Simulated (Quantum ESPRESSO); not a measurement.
## CrPdO2: parallel and opposed starts

Wanted: the moments of CrPdO2 and the energy of each order that was tried.

Program: Quantum ESPRESSO 7.5. Level of theory: PBEsol with U = 3.5 eV on Cr d (ortho-atomic projectors); plane waves with GBRV 1.5 PBEsol potentials, no spin-orbit coupling. Results are calculated unless marked as measured.

**Measured values to reproduce.**

For PdCrO2, delafossite (NaCl-flux-grown single crystal, zero field, 2 K), “Magnetic structure of the conductive triangular-lattice antiferromagnet PdCrO2” (2014, arxiv:1403.2804) gives, by single-crystal neutron diffraction, magnetic refinement: moment (ordered moment per Cr, 120-degree structure models (3) and (4)) 2.2 μB [model-dependent refined moment; no uncertainty given; coplanar and non-coplanar models …].

This is a report of a sequence of runs, with most program output left out.

### Step 1. The starting structure

It takes space group R-3m (No. 166, trigonal). The conventional cell has a = 2.944 Å, b = 2.944 Å, c = 18.058 Å, α = 90.00°, β = 90.00°, γ = 120.00°. Nearest to Cr lie 6 O at 1.97 Å. Nearest to Pd lie 2 O at 2.01 Å. Nearest to O lie 3 Cr at 1.97 Å and 1 Pd at 2.01 Å. Farther neighbours and most contacts between anions are not listed.

Structure file:

```cif
data_structure
_symmetry_space_group_name_H-M 'R-3m:H'
_symmetry_Int_Tables_number 166
_cell_length_a 2.9441
_cell_length_b 2.9441
_cell_length_c 18.0582
_cell_angle_alpha 90.000
_cell_angle_beta 90.000
_cell_angle_gamma 120.000
_cell_volume 135.55
loop_
_atom_site_label
_atom_site_type_symbol
_atom_site_symmetry_multiplicity
_atom_site_Wyckoff_symbol
_atom_site_fract_x
_atom_site_fract_y
_atom_site_fract_z
_atom_site_occupancy
Cr1 Cr 3 b 0.33333 0.66667 0.16667 1
Pd1 Pd 3 a 0.00000 0.00000 0.00000 1
O1 O 6 c 0.66667 0.33333 0.22201 1
```

The cell comes from Materials Project 2023-11-01, a database of computed structures, and need not be the stable phase.

### Step 2. Run 1 (ferro +)

The signs are those of the starting moments on the seeded atoms, the atoms that are given a moment.

pw.in reads:

```
&CONTROL
  calculation = 'scf'
  prefix = 'pwscf'
  outdir = './tmp'
  pseudo_dir = './pseudo'
  disk_io = 'nowf'
/
&SYSTEM
  ibrav = 0
  celldm(1) = 8
  nat = 4
  ntyp = 3
  ecutwfc = 40
  ecutrho = 280
  nbnd = 31
  occupations = 'smearing'
  smearing = 'fd'
  degauss = 0.00367493
  nspin = 2
  starting_magnetization(1) = 0.2143
  starting_magnetization(2) = 0
  starting_magnetization(3) = 0
/
&ELECTRONS
  conv_thr = 8d-09
  electron_maxstep = 150
  mixing_beta = 0.3
/
ATOMIC_SPECIES
Cr     51.9961 cr_pbesol_v1.5.uspp.F.UPF
Pd    106.4200 pd_pbesol_v1.4.uspp.F.UPF
O      15.9990 o_pbesol_v1.2.uspp.F.UPF
CELL_PARAMETERS alat
   0.3477229035402    0.2007579119502    1.4218766217815
  -0.3477229035402    0.2007579119502    1.4218766217815
   0.0000000000000   -0.4015158239240    1.4218766217815
ATOMIC_POSITIONS crystal
Cr      0.5000000000    0.5000000000    0.5000000000
Pd      0.0000000000    0.0000000000    0.0000000000
O       0.8886740900    0.8886740900    0.8886740900
O       0.1113259100    0.1113259100    0.1113259100
K_POINTS automatic
8 8 8 0 0 0
HUBBARD {ortho-atomic}
U Cr-3d 3.5000
```

Run with:

```
$ OMP_NUM_THREADS=1 mpirun -n 4 pw.x -nk 4 -in pw.in > pw.out
```

Elapsed: 2 min, on 4 MPI ranks of Arm Neoverse V1, shared host; peak memory 0.58 GiB; 8.1 min of CPU time.

Spin moment in the atom's sphere by atom:

```csv
atom,spin moment in the atom's sphere (μB)
Cr1,2.47
Pd2,-0.03
O3,-0.04
O4,-0.04
```

This step gave:

| Item | Value |
| --- | --- |
| smearing term TS | 0.01206 eV |
| magnetization | 2.908 μB |
| absolute magnetization | 3.203 μB |
| final state | ferromagnetic |

### Step 3. Run 2, typed as antiferro q=(0,1/2,1/2) +−

This order needs a doubled cell of 8 atoms. The wavevector q is in fractions of the reciprocal vectors of the crystal's primitive cell, as the cells of these inputs are built from it; moments change sign between cells as cos(2π q·R).

pw.in reads:

```
&CONTROL
  calculation = 'scf'
  prefix = 'pwscf'
  outdir = './tmp'
  pseudo_dir = './pseudo'
  disk_io = 'nowf'
/
&SYSTEM
  ibrav = 0
  celldm(1) = 8
  nat = 8
  ntyp = 4
  ecutwfc = 40
  ecutrho = 280
  nbnd = 55
  occupations = 'smearing'
  smearing = 'fd'
  degauss = 0.00367493
  nspin = 2
  starting_magnetization(1) = 0.2143
  starting_magnetization(2) = -0.2143
  starting_magnetization(3) = 0
  starting_magnetization(4) = 0
/
&ELECTRONS
  conv_thr = 1.6d-08
  electron_maxstep = 150
  mixing_beta = 0.3
/
ATOMIC_SPECIES
Cr1    51.9961 cr_pbesol_v1.5.uspp.F.UPF
Cr2    51.9961 cr_pbesol_v1.5.uspp.F.UPF
Pd    106.4200 pd_pbesol_v1.4.uspp.F.UPF
O      15.9990 o_pbesol_v1.2.uspp.F.UPF
CELL_PARAMETERS alat
   0.3477229035402    0.2007579119502    1.4218766217815
  -0.6954458070804    0.4015158239003    2.8437532435629
  -0.3477229035402   -0.2007579119738    2.8437532435629
ATOMIC_POSITIONS crystal
Cr1     0.5000000000    0.0000000000    0.5000000000
Cr2     0.5000000000    0.5000000000    0.5000000000
Pd      0.0000000000    0.0000000000    0.0000000000
Pd      0.0000000000    0.5000000000    0.0000000000
O       0.8886740900    0.0000000000    0.8886740900
O       0.8886740900    0.5000000000    0.8886740900
O       0.1113259100    0.0000000000    0.1113259100
O       0.1113259100    0.5000000000    0.1113259100
K_POINTS automatic
8 4 8 0 0 0
HUBBARD {ortho-atomic}
U Cr1-3d 3.5000
U Cr2-3d 3.5000
```

It took 28 min on 4 MPI ranks; peak memory 1.9 GiB.

Spin moment in the atom's sphere by atom:

```
atom  spin moment in the atom's sphere (μB)
 Cr1                                   2.44
 Cr2                                  -2.44
 Pd3                                   0.00
 Pd4                                   0.00
  O5                                   0.01
  O6                                  -0.01
  O7                                   0.01
  O8                                  -0.01
```

Read from the output:

* smearing term TS: 0.02648 eV
* magnetization: 0 μB
* absolute magnetization: 6.311 μB
* final state: antiferromagnetic

### Step 4. Run 3, typed as antiferro q=(0,0,1/2) +−

The cell is doubled to 8 atoms to hold this order.

pw.in reads:

```
&CONTROL
  calculation = 'scf'
  prefix = 'pwscf'
  outdir = './tmp'
  pseudo_dir = './pseudo'
  disk_io = 'nowf'
/
&SYSTEM
  ibrav = 0
  celldm(1) = 8
  nat = 8
  ntyp = 4
  ecutwfc = 40
  ecutrho = 280
  nbnd = 55
  occupations = 'smearing'
  smearing = 'fd'
  degauss = 0.00367493
  nspin = 2
  starting_magnetization(1) = 0.2143
  starting_magnetization(2) = -0.2143
  starting_magnetization(3) = 0
  starting_magnetization(4) = 0
/
&ELECTRONS
  conv_thr = 1.6d-08
  electron_maxstep = 150
  mixing_beta = 0.3
/
ATOMIC_SPECIES
Cr1    51.9961 cr_pbesol_v1.5.uspp.F.UPF
Cr2    51.9961 cr_pbesol_v1.5.uspp.F.UPF
Pd    106.4200 pd_pbesol_v1.4.uspp.F.UPF
O      15.9990 o_pbesol_v1.2.uspp.F.UPF
CELL_PARAMETERS alat
   0.3477229035402    0.2007579119502    1.4218766217815
  -0.3477229035402    0.2007579119502    1.4218766217815
   0.0000000000000   -0.8030316478479    2.8437532435629
ATOMIC_POSITIONS crystal
Cr1     0.5000000000    0.5000000000    0.2500000000
Cr2     0.5000000000    0.5000000000    0.7500000000
Pd      0.0000000000    0.0000000000    0.0000000000
Pd      0.0000000000    0.0000000000    0.5000000000
O       0.8886740900    0.8886740900    0.4443370450
O       0.8886740900    0.8886740900    0.9443370450
O       0.1113259100    0.1113259100    0.0556629550
O       0.1113259100    0.1113259100    0.5556629550
K_POINTS automatic
8 8 4 0 0 0
HUBBARD {ortho-atomic}
U Cr1-3d 3.5000
U Cr2-3d 3.5000
```

Run time: 11 min. Hardware: 4 MPI ranks; peak memory 1.3 GiB; 44 min of CPU time.

Spin moment in the atom's sphere by atom:

```csv
atom,spin moment in the atom's sphere (μB)
Cr1,2.44
Cr2,-2.44
Pd3,0.00
Pd4,0.00
O5,-0.01
O6,0.01
O7,-0.01
O8,0.01
```

Numbers from this step:

| Property | Result |
| --- | --- |
| smearing term TS | 0.02644 eV |
| magnetization | 0 μB |
| absolute magnetization | 6.258 μB |
| final state | antiferromagnetic |

### Step 5. Energies of the orders

An order is kept where moments of 0.15 μB or more survive with the typed signs; meshes match where a doubled cell samples the same k points as the first cell.

Orders:

```
                     start        final state  typed order kept  energy over the lowest (meV a seeded atom)  largest site moment (μB)  net moment (μB a cell of the first run)  mesh matched  CPU time (s)
                   ferro +      ferromagnetic               yes                                       3.984                     2.471                                    2.908           yes         487.4
antiferro q=(0,1/2,1/2) +-  antiferromagnetic               yes                                        1.81                     2.442                                        0           yes          6807
  antiferro q=(0,0,1/2) +-  antiferromagnetic               yes                                           0                     2.439                                        0           yes          2615
```

### Step 6. Energy mapping

E = −Σ J e·e over ordered pairs of unit vectors, so each pair counts twice. As many shells are taken as there are differences of energy, so the couplings are solved for and no residual tests the model; further shells are folded in, and shells whose pairs keep their relative signs in all orders cancel and are not probed. Couplings from the energies:

| pair | distance (Å) | neighbours an atom | J (meV) |
| --- | --- | --- | --- |
| Cr-Cr | 2.944 | 6 | -0.7242 |
| Cr-Cr | 6.255 | 6 | 0.4526 |

### Step 7. Occupations of the corrected shells in the lowest state

Occupations of the Hubbard shells:

```csv
block,type,shell,spin,electrons,occupation numbers
1,Cr1,3d,up,3.578,0.310 0.323 0.980 0.982 0.983
1,Cr1,3d,down,0.5899,0.049 0.061 0.062 0.206 0.213
2,Cr2,3d,up,0.5898,0.049 0.061 0.062 0.206 0.213
2,Cr2,3d,down,3.578,0.310 0.323 0.980 0.982 0.983
```

### Step 8. Outcome

```yaml
lowest_state_found: antiferromagnetic (from antiferro q=(0,0,1/2) +-)
largest_site_moment: 2.44 μB
next_state_with_moments: antiferromagnetic, 1.81 meV a seeded atom higher
j_of_the_weightiest_shell: -0.724 meV
```

The two lowest states lie so close that the mesh, the smearing, the functional or spin–orbit coupling could swap them. The largest moment changes by 1.3 % between the kept orders, as for well localised moments. Only these 3 starts were compared; other wavevectors, canted and longer-period orders were not. A computed site moment is spin alone and hangs on the region that is counted: the program's spheres do not touch and miss the tail of the moment. Measured moments hold any orbital part as well, and belong to the order of the sample, which need not be the order of this run. The smearing term is large for its width, so states at the Fermi level are partly filled: at this level the cell is a metal or has a gap of a few widths at most.

Comparison with the measured values:

```
        quantity  measured   in the sphere  projected shell
moment (Cr) (μB)       2.2  2.44 (+10.9 %)   2.99 (+35.8 %)
```

Measured values from arxiv:1403.2804 (2014).

How well it matches: For the moment, of the levels listed nearest comes in the sphere (+10.9 %) and farthest projected shell (+35.8 %). No cell relaxation is part of this session.

[Logs and program files are shortened in this print: banners, set-up blocks, solver, clock and traceback lines can be left out without a mark of their own.]

[Logs are printed without paths, hosts, clocks, repeated set-up lines and the standing remarks that a program may print on its own settings, such as how far it seeks lower states.]

[Hosts, paths, dates, database ids (printed as entryN), source tags and the programs' standing remarks are cut or masked in the printed files.]

[Where a cell is said to come from a database of computed structures, the database is the Materials Project.]
